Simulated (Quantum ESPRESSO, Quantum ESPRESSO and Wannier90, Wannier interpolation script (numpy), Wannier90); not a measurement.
# NbRu: anisotropy of the anomalous Hall effect

The moments of NbRu are set along different axes. Does the Hall vector follow them, and does its size change?

Calculated with Quantum ESPRESSO and Wannier90; PBE, plane waves, spinors with spin–orbit coupling; Wannier interpolation.

## 1. The structure

The structure is cubic, space group Pm-3m (No. 221). The conventional cell has a = 3.184 Å, b = 3.184 Å, c = 3.184 Å, α = 90.00°, β = 90.00°, γ = 90.00°. Nb has 8 Ru at 2.76 Å nearest. Nearest to Ru lie 8 Nb at 2.76 Å. Farther neighbours are not listed.

The cell is taken from the Crystallography Open Database. 

## 2. Self-consistent run, Quantum ESPRESSO

Without spin–orbit coupling the anomalous Hall conductivity of a collinear magnet vanishes, so the run uses two-component states. It also sets the energy scale for the windows of the Wannier step. With the coupling on, the direction of the moments lowers the symmetry and decides which components may be finite.

Starting order: parallel moments, majority spin along (0.00, 0.00, 1.00).

Contents of scf.in:

```
&control
  calculation = 'scf', prefix = 'w', outdir = './tmp', pseudo_dir = './pseudo'
/
&system
  ibrav = 0, nat = 2, ntyp = 2
  ecutwfc = 71
  occupations = 'smearing', smearing = 'fd', degauss = 0.003675
  nbnd = 55
  noncolin = .true., lspinorb = .true.
  starting_magnetization(1) = 0.115, angle1(1) = 0.0000, angle2(1) = 0.0000
  starting_magnetization(2) = 0.141, angle1(2) = 0.0000, angle2(2) = 0.0000
/
&electrons
  conv_thr = 1e-09, mixing_beta = 0.4, mixing_mode = 'plain', electron_maxstep = 100
/
CELL_PARAMETERS angstrom
 3.18400000 0.00000000 0.00000000
 0.00000000 3.18400000 0.00000000
 0.00000000 0.00000000 3.18400000
ATOMIC_SPECIES
 Nb 1.0 Nb.upf
 Ru 1.0 Ru.upf
ATOMIC_POSITIONS crystal
 Nb 0.00000000 0.00000000 0.00000000
 Ru 0.50000000 0.50000000 0.50000000
K_POINTS automatic
 7 7 7 0 0 0
```

The run is started by

```
$ OMP_NUM_THREADS=1 mpirun -n 4 pw.x -nk 4 -in scf.in > scf.out
```

Log:

```text
[excerpt: banner, timings and solver notes left out]
Program PWSCF v.7.5 starts
     bravais-lattice index     =            0
     lattice parameter (alat)  =       6.0169  a.u.
     unit-cell volume          =     217.8290 (a.u.)^3
     number of atoms/cell      =            2
     number of atomic types    =            2
     number of electrons       =        29.00
     number of Kohn-Sham states=           55
[...]
Called by *egterg:
     Called by h_psi:
                                        0.00s GPU  (     582 calls)
     General routines
     Parallel routines
=------------------------------------------------------------------------------=
   JOB DONE.
=------------------------------------------------------------------------------=
=------------------------------------------------------------------------------=
   JOB DONE.
=------------------------------------------------------------------------------=
[key lines of the parts left out:]
total magnetization       =    -0.00     0.00     0.00 Bohr mag/cell
!    total energy              =    -326.75137281 Ry
the Fermi energy is    20.6962 ev
convergence has been achieved in  16 iterations
```

It took 59 s on 4 MPI ranks of Arm Neoverse V2, shared host.

Read from the output:

| Item | Value |
| --- | --- |
| Fermi energy | 20.70 eV |
| magnetization | 0, 0, 0 μB |
| absolute magnetization | 0 μB |

The moments are lost.

## 3. Non-self-consistent run

This interface needs every point of a uniform mesh, without symmetry, and many empty states for the outer window.

Contents of nscf.in:

```
&control
  calculation = 'nscf', prefix = 'w', outdir = './tmp', pseudo_dir = './pseudo', verbosity = 'low'
/
&system
  ibrav = 0, nat = 2, ntyp = 2
  ecutwfc = 71
  occupations = 'smearing', smearing = 'fd', degauss = 0.003675
  nbnd = 90
  noncolin = .true., lspinorb = .true.
  starting_magnetization(1) = 0.115, angle1(1) = 0.0000, angle2(1) = 0.0000
  starting_magnetization(2) = 0.141, angle1(2) = 0.0000, angle2(2) = 0.0000
  nosym = .true., noinv = .true.
/
&electrons
  conv_thr = 1e-09, mixing_beta = 0.4, mixing_mode = 'plain', electron_maxstep = 100, diago_full_acc = .true.
/
CELL_PARAMETERS angstrom
 3.18400000 0.00000000 0.00000000
 0.00000000 3.18400000 0.00000000
 0.00000000 0.00000000 3.18400000
ATOMIC_SPECIES
 Nb 1.0 Nb.upf
 Ru 1.0 Ru.upf
ATOMIC_POSITIONS crystal
 Nb 0.00000000 0.00000000 0.00000000
 Ru 0.50000000 0.50000000 0.50000000
K_POINTS crystal
64
 0.0000000000 0.0000000000 0.0000000000 0.01562500
 0.0000000000 0.0000000000 0.2500000000 0.01562500
 0.0000000000 0.0000000000 0.5000000000 0.01562500
 ... (the rest of the uniform mesh)
```

The run is started by

```
$ OMP_NUM_THREADS=1 mpirun -n 4 pw.x -nk 4 -in nscf.in > nscf.out
```

Log:

```text
[excerpt: banner, timings and solver notes left out]
[banner, memory and clock lines left out]
     bravais-lattice index     =            0
     lattice parameter (alat)  =       6.0169  a.u.
     unit-cell volume          =     217.8290 (a.u.)^3
     number of atoms/cell      =            2
     number of atomic types    =            2
     number of electrons       =        29.00
     number of Kohn-Sham states=           90
     kinetic-energy cutoff     =      71.0000  Ry
     charge density cutoff     =     284.0000  Ry
[...]
41.4238  41.4238  47.3590  47.3590  47.4210  47.4210  47.4623  47.4623
    49.5280  49.5280  49.8376  49.8376  49.9902  49.9902  50.7468  50.7468
    53.3613  53.3613  53.3649  53.3649  58.2644  58.2644  58.6799  58.6799
    58.7813  58.7813  60.8411  60.8411  60.9499  60.9499  63.2753  63.2753
    63.3798  63.3798
     the Fermi energy is    20.6171 ev
     (compare with:    20.6962 eV, computed in scf)
     XML data file, pseudopotentials, collected wavefunctions
                                        0.00s GPU  (     678 calls)
                                        0.00s GPU  (     678 calls)
```

It took 95 s on 4 MPI ranks.

## 4. Overlaps, projections and spin matrices

Overlaps between neighbouring points give spreads and the position operator; the spin matrices serve the spin current.

Contents of pw2wan.in:

```
&inputpp
  outdir = './tmp', prefix = 'w', seedname = 'w'
  write_mmn = .true., write_amn = .true., write_spn = .true., spn_formatted = .true.
/
```

The run is started by

```
$ OMP_NUM_THREADS=1 mpirun -n 4 pw2wannier90.x -in pw2wan.in > pw2wannier90.out
```

Log:

```text
[excerpt: banner, timings and solver notes left out]
[banner, memory and clock lines left out]
     Reading nscf_save data
     ./tmp/w.save/
     IMPORTANT: XC functional enforced from input :
     Exchange-correlation= PBE
                           (   1   4   3   4   0   0   0)
     Any further DFT definition will be discarded
     Please, verify this is what you really want
     Reading collected, re-writing distributed wavefunctions
      Spin CASE ( non-collinear )
  Wannier mode is: standalone
  -----------------
  *** Reading nnkp
  -----------------
[...]
0.000000    0.000000    0.000000  1  1  1    1.000000
[... cut ...]
  *** Compute  A projections
  Number of local k points =       64
  AMN calculated
  ---------------
  *** Compute  M
  ---------------
  Number of local k points =       64
  MMN calculated
  ------------------
  *** Compute  Spin
  ------------------
  Number of local k points =       64
  SPIN calculated
  *** Orbital terms are not computed
  *** SHC terms are not computed
  ----------------
  *** Write bands
  ----------------
  *** Plot info is not printed
  *** Parity info is not printed
  ------------
  *** Stop pp
  ------------
     Internal routines:
     Internal routines:
```

It took 19 s on 4 MPI ranks.

## 5. Subspace and localisation

Wannier90 first disentangles the subspace, then fixes the gauge.

Contents of w.win:

```
num_wann = 36
num_bands = 74
exclude_bands = 1-16
dis_win_max = 60.45
dis_froz_max = 23.7
dis_num_iter = 200
dis_conv_tol = 1e-7
dis_mix_ratio = 0.8
num_iter = 200
conv_tol = 1e-6
conv_window = 4
num_print_cycles = 50
guiding_centres = true
spinors = true
spn_formatted = true
write_u_matrices = true
begin projections
f=0.000000,0.000000,0.000000:s;p;d
f=0.500000,0.500000,0.500000:s;p;d
end projections
begin unit_cell_cart
ang
 3.18400000 0.00000000 0.00000000
 0.00000000 3.18400000 0.00000000
 0.00000000 0.00000000 3.18400000
end unit_cell_cart
begin atoms_frac
Nb 0.00000000 0.00000000 0.00000000
Ru 0.50000000 0.50000000 0.50000000
end atoms_frac
mp_grid = 4 4 4
begin kpoints
 0.0000000000 0.0000000000 0.0000000000
 0.0000000000 0.0000000000 0.2500000000
 0.0000000000 0.0000000000 0.5000000000
 ... (the rest of the uniform mesh)
end kpoints
```

The run is started by

```
$ OMP_NUM_THREADS=1 mpirun -n 4 wannier90.x w > wannier90.out
```

Log:

```text
[excerpt: banners, tables of k-points and intermediate centres left out]
                                    SYSTEM
                                    ------
                              Lattice Vectors (Ang)
                    a_1     3.184000   0.000000   0.000000
                    a_2     0.000000   3.184000   0.000000
                    a_3     0.000000   0.000000   3.184000
                   Unit Cell Volume:      32.27893  (Ang^3)
                        Reciprocal-Space Vectors (Ang^-1)
                    b_1     1.973362   0.000000   0.000000
[...]
 All done: wannier90 exiting
```

Read from the output:

```yaml
gauge_invariant_spread: 31.56 Å²
diagonal_spread: 0.002241 Å²
off_diagonal_spread: 6.039 Å²
total_spread: 37.60 Å²
```

## 6. Sums over the zone

The spin Berry curvature peaks sharply where spin–orbit coupling splits states near the Fermi energy, so the sum is repeated on finer meshes, and a temperature smooths the occupation step.

A script takes Wannier90's subspace and gauge as they are, with no iterations of its own, and reads the exact spin matrices. Pairs of states closer than 0.02 eV are damped in the spin and orbital sums (the key broadening serves the optics alone). Meshes are rounded to multiples of the Wannier mesh, and the results are averaged over the point group, which imposes its zeros and equalities. Vectors are given as (σ_yz, σ_zx, σ_xy). The axis is that of the majority spin, which the programs print as a positive magnetization (up less down electrons); the magnetic moment of electrons points against their spin, so papers that count along it give the other sign.

Contents of berry.in:

```
seed = w
model = wannier90
reduce_mesh = true
fermi_energy = 20.69617
temperature = 200
threads = 4
electrons = 13
meshes = 32 32 32  64 64 64  100 100 100
outer_window = 12.99 60.45
frozen_window = 12.99 23.7
broadening = 0.1
```

The run is started by

```
$ python berry.py berry.in
```

Log:

```text
Wannier interpolation of Berry-phase quantities

 bands 74, functions 36, k-points 64 (4 4 4), neighbours 6
 states in the outer window: 62 to 72; frozen: 16 to 22
 subspace: Omega_I = 31.5591 A^2 [...]; least singular value of the projections 5.74e-02; [...]; share on the trial orbitals 0.9782
 total spread 37.6007 A^2
   n      centre (A)                     spread (A^2)
   1    0.0000   -0.8494    0.0000     1.1768
   2    0.8494    0.0002    0.0000     1.1768
   3    0.0000    0.0000    0.8494     1.1768
   4    0.0000    0.0000    0.8494     1.1768
   5    0.8494    0.0000    0.0000     1.1768
   6   -0.8494   -0.0002    0.0000     1.1768
[...]
sums are averaged over 96 operations of the point group (48 with time reversal)
 Fermi level of the model for 13 electrons at 200 K: 20.7196 eV (+23 meV from the typed one)
 model ready after 6 s

 anomalous Hall conductivity at the Fermi level (S/cm)
   mesh            T = 0: yz          zx          xy    |  T: yz          zx          xy       seconds   points summed
   32   32   32          0.0         0.0         0.0  |         0.0         0.0         0.0      22.9     32768
   64   64   64          0.0         0.0         0.0  |         0.0         0.0         0.0       7.6     10560
  100  100  100          0.0         0.0         0.0  |         0.0         0.0         0.0      20.4     29120
 mesh 32 32 32: spin Hall z:xy x:yz y:zx     585.1     585.1     585.1; orbital    3004.9    3004.9    3004.9; Nernst   0.000   0.000   0.000
 mesh 64 64 64: spin Hall z:xy x:yz y:zx     750.4     750.4     750.4; orbital    3003.7    3003.7    3003.7; Nernst   0.000   0.000   0.000
 mesh 100 100 100: spin Hall z:xy x:yz y:zx     638.2     638.2     638.2; orbital    2997.3    2997.3    2997.3; Nernst   0.000   0.000   0.000
 largest part removed by the averaging on the shifted mesh 32 32 32 (noise of model and mesh): ahc 4, shc 110, ohc 476

 at the Fermi level, T = 200 K: states below 13.000, density of states 3.646 /eV a cell
[...]
plasma energies xx yy zz (eV):    5.894    5.894    5.894
[...]
spin Hall conductivity ((hbar/e) S/cm); rows current, columns field
   x         0.0        0.0        0.0
             0.0        0.0      638.2
             0.0     -638.2        0.0
   y         0.0        0.0     -638.2
             0.0        0.0        0.0
           638.2        0.0        0.0
   z         0.0      638.2        0.0
          -638.2        0.0        0.0
             0.0        0.0        0.0
 orbital (atom-centred) Hall conductivity ((hbar/e) S/cm); rows current, columns field
   x         0.0        0.0        0.0
             0.0        0.0     2997.3
             0.0    -2997.3        0.0
   y         0.0        0.0    -2997.3
             0.0        0.0        0.0
          2997.3        0.0        0.0
   z         0.0     2997.3        0.0
         -2997.3        0.0        0.0
             0.0        0.0        0.0
[...]
done after 57 s
```

It took 57 s on 4 threads; peak memory 0.48 GiB; 3.7 min of CPU time.

The model could not be held against a path, so its sums are not taken as properties.

Numbers from this step:

```yaml
least_singular_value_of_the_projections: 0.05742
```

## 7. The state with spin–orbit coupling, Quantum ESPRESSO

The moments are set along another axis, and the chain is run anew.

Starting order: parallel moments, majority spin along (0.58, 0.58, 0.58).

scf.in: that of step 2 with these lines changed.

```diff
@@ -9,4 +9,4 @@
   noncolin = .true., lspinorb = .true.
-  starting_magnetization(1) = 0.115, angle1(1) = 0.0000, angle2(1) = 0.0000
-  starting_magnetization(2) = 0.141, angle1(2) = 0.0000, angle2(2) = 0.0000
+  starting_magnetization(1) = 0.115, angle1(1) = 54.7356, angle2(1) = 45.0000
+  starting_magnetization(2) = 0.141, angle1(2) = 54.7356, angle2(2) = 45.0000
 /
```

The run is started by

```
$ OMP_NUM_THREADS=1 mpirun -n 4 pw.x -nk 4 -in scf.in > scf.out
```

Log:

```text
[excerpt: banner, timings and solver notes left out]
[banner, memory and clock lines left out]
     bravais-lattice index     =            0
     lattice parameter (alat)  =       6.0169  a.u.
     unit-cell volume          =     217.8290 (a.u.)^3
     number of atoms/cell      =            2
     number of atomic types    =            2
     number of electrons       =        29.00
[...]
xc contribution           =     -60.24965254 Ry
     ewald contribution        =    -255.85598356 Ry
     total magnetization       =     0.00     0.00     0.00 Bohr mag/cell
     absolute magnetization    =     0.00 Bohr mag/cell
     convergence has been achieved in  16 iterations
     XML data file, charge density, pseudopotentials, collected wavefunctions
                                        0.00s GPU  (     643 calls)
                                        0.00s GPU  (     643 calls)
[key lines of the parts left out:]
!    total energy              =    -326.75137281 Ry
the Fermi energy is    20.6962 ev
```

The job ended after 64 s (4 MPI ranks; 4.3 min of CPU time).

Read from the output:

| Quantity | Value |
| --- | --- |
| Fermi energy | 20.70 eV |
| magnetization | 0, 0, 0 μB |
| absolute magnetization | 0 μB |

The moments are lost.

## 8. Subspace and localisation

Wannier90 is run for this member, with up to 200 localisation steps.

w.win is that of step 5.

The run is started by

```
$ OMP_NUM_THREADS=1 mpirun -n 4 wannier90.x w > wannier90.out
```

Log:

```text
[excerpt: banners, tables of k-points and intermediate centres left out]
                                    SYSTEM
                                    ------
                              Lattice Vectors (Ang)
                    a_1     3.184000   0.000000   0.000000
                    a_2     0.000000   3.184000   0.000000
                    a_3     0.000000   0.000000   3.184000
                   Unit Cell Volume:      32.27893  (Ang^3)
                        Reciprocal-Space Vectors (Ang^-1)
                    b_1     1.973362   0.000000   0.000000
[...]
 All done: wannier90 exiting
```

This step gave:

* gauge-invariant spread: 31.56 Å²
* diagonal spread: 0.002241 Å²
* off-diagonal spread: 6.039 Å²
* total spread: 37.60 Å²

## 9. Berry-phase sums

The same sums are made on Wannier90's model.

berry.in is that of step 6.

The run is started by

```
$ python berry.py berry.in
```

Log:

```text
Wannier interpolation of Berry-phase quantities

 bands 74, functions 36, k-points 64 (4 4 4), neighbours 6
 states in the outer window: 62 to 72; frozen: 16 to 22
 subspace: Omega_I = 31.5591 A^2 [...]; least singular value of the projections 5.74e-02; [...]; share on the trial orbitals 0.9782
 total spread 37.6007 A^2
   n      centre (A)                     spread (A^2)
   1    0.0000    0.8494    0.0000     1.1767
   2    0.0005    0.8494    0.0000     1.1768
   3    0.0000    0.0000   -0.8494     1.1769
   4    0.0000    0.0000   -0.8494     1.1769
   5   -0.8494    0.0000    0.0000     1.1768
   6   -0.8494    0.0004    0.0000     1.1768
[...]
sums are averaged over 96 operations of the point group (48 with time reversal)
 Fermi level of the model for 13 electrons at 200 K: 20.7196 eV (+23 meV from the typed one)
 model ready after 6 s

 anomalous Hall conductivity at the Fermi level (S/cm)
   mesh            T = 0: yz          zx          xy    |  T: yz          zx          xy       seconds   points summed
   32   32   32          0.0         0.0         0.0  |         0.0         0.0         0.0      22.8     32768
   64   64   64          0.0         0.0         0.0  |         0.0         0.0         0.0       7.6     10560
  100  100  100          0.0         0.0         0.0  |         0.0         0.0         0.0      20.3     29120
 mesh 32 32 32: spin Hall z:xy x:yz y:zx     584.7     584.7     584.7; orbital    3005.0    3005.0    3005.0; Nernst   0.000   0.000   0.000
 mesh 64 64 64: spin Hall z:xy x:yz y:zx     749.9     749.9     749.9; orbital    3003.8    3003.8    3003.8; Nernst   0.000   0.000   0.000
 mesh 100 100 100: spin Hall z:xy x:yz y:zx     638.0     638.0     638.0; orbital    2997.4    2997.4    2997.4; Nernst   0.000   0.000   0.000
 largest part removed by the averaging on the shifted mesh 32 32 32 (noise of model and mesh): ahc 3, shc 110, ohc 473

 at the Fermi level, T = 200 K: states below 13.000, density of states 3.646 /eV a cell
[...]
plasma energies xx yy zz (eV):    5.894    5.894    5.894
[...]
spin Hall conductivity ((hbar/e) S/cm); rows current, columns field
   x         0.0        0.0        0.0
             0.0        0.0      638.0
             0.0     -638.0        0.0
   y         0.0        0.0     -638.0
             0.0        0.0        0.0
           638.0        0.0        0.0
   z         0.0      638.0        0.0
          -638.0        0.0        0.0
             0.0        0.0        0.0
 orbital (atom-centred) Hall conductivity ((hbar/e) S/cm); rows current, columns field
   x         0.0        0.0        0.0
             0.0        0.0     2997.4
             0.0    -2997.4        0.0
   y         0.0        0.0    -2997.4
             0.0        0.0        0.0
          2997.4        0.0        0.0
   z         0.0     2997.4        0.0
         -2997.4        0.0        0.0
             0.0        0.0        0.0
[...]
done after 56 s
```

Wall time 57 s (4 threads); peak memory 0.46 GiB; 3.7 min of CPU time.

The model could not be held against a path, so its sums are not taken as properties.

Read from the output:

- least singular value of the projections: 0.05742

## 10. Results

```json
{"comparison": "none obtained"}
```

What this shows: Fewer than two runs gave values that stand (spin along (0.00, 0.00, 1.00): the model could not be checked on a path and spin along (0.58, 0.58, 0.58): the model could not be checked on a path), so the series gives no comparison.

[Logs and program files are shortened in this print: banners, set-up blocks, solver, clock and traceback lines can be left out without a mark of their own.]

[Logs are printed without paths, hosts, clocks, repeated set-up lines and the standing remarks that a program may print on its own settings, such as how far it seeks lower states.]

[Hosts, paths, dates, database ids (printed as entryN), source tags and the programs' standing remarks are cut or masked in the printed files.]

[Where a cell is said to come from a database of computed structures, the database is the Materials Project.]

[Lattice constants of own cells that a recipe calls measured were typed without a cited source.]
